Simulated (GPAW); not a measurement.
# Calculated records

**Energy-loss spectra of TlBr at finite momentum**

The structure is cubic, space group Pm-3m (No. 221). Conventional cell: a = 3.980 Å, b = 3.980 Å, c = 3.980 Å, α = 90.00°, β = 90.00°, γ = 90.00°. Nearest to Tl lie 8 Br at 3.45 Å. Nearest to Br lie 8 Tl at 3.45 Å. Farther neighbours and most contacts between anions are not listed.

```
Tl Br
1.0
     3.98000    0.00000    0.00000
     0.00000    3.98000    0.00000
     0.00000    0.00000    3.98000
Tl Br
1 1
Direct
  0.00000 0.00000 0.00000
  0.50000 0.50000 0.50000
```

```
method                                                                                              : DFT, LDA, plane-wave PAW (GPAW data sets), scalar-relativistic, RPA, finite momentum transfer (and 2 further levels or steps)
program                                                                                             : GPAW 26.7.0
settings of one run                                                                                 : response mesh 8×8×8, line width 0.1 eV, local field cutoff 80 eV, cutoff 450 eV, momentum 0.342 Å⁻¹, RPA kernel
cost                                                                                                : 3 runs, 94 s in all on 1 thread of Intel Xeon Platinum 8259CL at 2.50GHz (Skylake/Cascade Lake), shared host (the runs of this entry)
notes                                                                                               : Spin-orbit coupling is left out although heavy atoms are present. The window ends at 30 eV, and stronger loss can lie above it. Excitons are missing, and the LDA gap shifts the onset of loss.
centre of weight of the strongest loss peak in the window (loss at finite momentum, q = 0.34 per Å) : 17.3 eV
centre of weight of the strongest loss peak in the window (loss with ALDA, q = 0.40 per Å)          : 17.1 eV
```

At q = 0.34 Å⁻¹ the loss function has distinct maxima near 8.2 eV, 14.2 eV, 17.2 eV and 25.0 eV.  Heights and fine structure depend on the k-mesh and the broadening typed.

[Machine, clock and banner lines and Python warnings are left out of the logs.]

[Logs are printed without paths, hosts, clocks, repeated set-up lines and the standing remarks that a program may print on its own settings, such as how far it seeks lower states.]

[Hosts, paths, dates, database ids (printed as entryN), source tags and the programs' standing remarks are cut or masked in the printed files.]
